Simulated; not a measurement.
## Ge (Fd-3m, 2 atoms in the cell): energy less the reference against volume, fitted and tested on a withheld row

System: Ge (Fd-3m, 2 atoms in the cell), 2 Ge in the cell. From the study “Ge (Fd-3m, 2 atoms in the cell): zone-centre modes under pressure”.

Method: DFT r2SCAN, scalar-relativistic, plane waves, PAW; PAW set soft_1. Settings shared by all rows: cutoff 500 eV, 12×12×12 k-mesh, Gaussian occupations, smearing width 0.02 eV. The PAW files were made for PBE; the program adapts parts of them to the functional of the run, but their partial waves stay those of PBE, an approximation that was not tested in this session. Only the zone centre was solved, so an instability at another wavevector cannot show here. The k mesh is shifted off Γ, so the gap on the mesh misses a band edge that lies there. The shift also lowers the symmetry that the program can use, which splits degenerate modes slightly; labels are left out.

Each row is one cell with its response, relaxed at fixed volume as far as symmetry leaves anything free; energies are extrapolated to zero smearing, and E0 is that at rest; shape and atoms are relaxed in each cell where symmetry leaves them free; all runs use 12×12×12 k points and Gaussian smearing of 0.02 eV.

Results; the value marked ? is withheld:

| volume (Å³/atom) | energy less the reference (meV/atom) |
| --- | --- |
| 20.549 | 62.21 |
| 21.005 | 38.19 |
| 21.462 | ? |
| 21.919 | 8.81 |
| 22.375 | 2.12 |
| 22.604 | 0.52 |
| 22.832 | 0.00 |
| 23.289 | 1.95 |
| 23.745 | 7.51 |
| 24.202 | 16.30 |

Q: Choose a law, fit it, and give the withheld energy less the reference (volume = 21.462 Å³/atom).

**Law.** Energy against volume follows the Birch–Murnaghan form, which is a polynomial in the Eulerian strain: third order, a cubic in t = (V/22.604)^(−2/3) − 1. In symbols, E = c0 + c1 t + c2 t² + c3 t³, with energy less the reference in meV/atom.

**Fit.** Least squares on 9 rows gives c0 = 0.5228, c1 = 155.604, c2 = 11660.3 and c3 = 4565.8.

| volume (Å³/atom) | t | computed | fit | computed − fit |
| --- | --- | --- | --- | --- |
| 20.549 | 0.065605 | 62.21 | 62.207 | 0.003 |
| 21.005 | 0.050127 | 38.19 | 38.197 | -0.007 |
| 21.919 | 0.020727 | 8.81 | 8.798 | 0.012 |
| 22.375 | 0.0068115 | 2.12 | 2.125 | -0.005 |
| 22.604 | 0 | 0.52 | 0.523 | -0.003 |
| 22.832 | -0.0066685 | 0.00 | 0.002 | -0.002 |
| 23.289 | -0.019706 | 1.95 | 1.950 | 0.000 |
| 23.745 | -0.032297 | 7.51 | 7.506 | 0.004 |
| 24.202 | -0.044518 | 16.30 | 16.301 | -0.001 |

The slope vanishes at t = -0.006699, so the minimum lies at V = 22.604 × (1 + t)^(−3/2) = 22.83 Å³/atom. There B = V d²E/dV² = (4/9)(1 + t)² (d²E/dt²) / V = 71.2 GPa.

**Prediction.** At volume = 21.462 Å³/atom, t = 0.035166, so the law predicts 20.613 meV/atom. The computed value is 20.62 meV/atom, within one unit of its last digit of the prediction. The row lies between fitted rows, so this is an interpolation. The miss is of the size of the rounding of the printed values.

Measured cost of this study's runs, whether or not they are used above (r2SCAN, Ge, 2 atoms, k-mesh 12×12×12, cutoff 500 eV), all on 4 threads of Intel Xeon 6975P-C (Granite Rapids), shared host:

| run | runs | wall time |
| --- | --- | --- |
| cell relaxation | 11 | 4.9 to 10 s each |
| DFPT phonons | 10 | 28 to 33 s each |

[Hosts, paths, dates, database ids (printed as entryN), source tags and the programs' standing remarks are cut or masked in the printed files.]
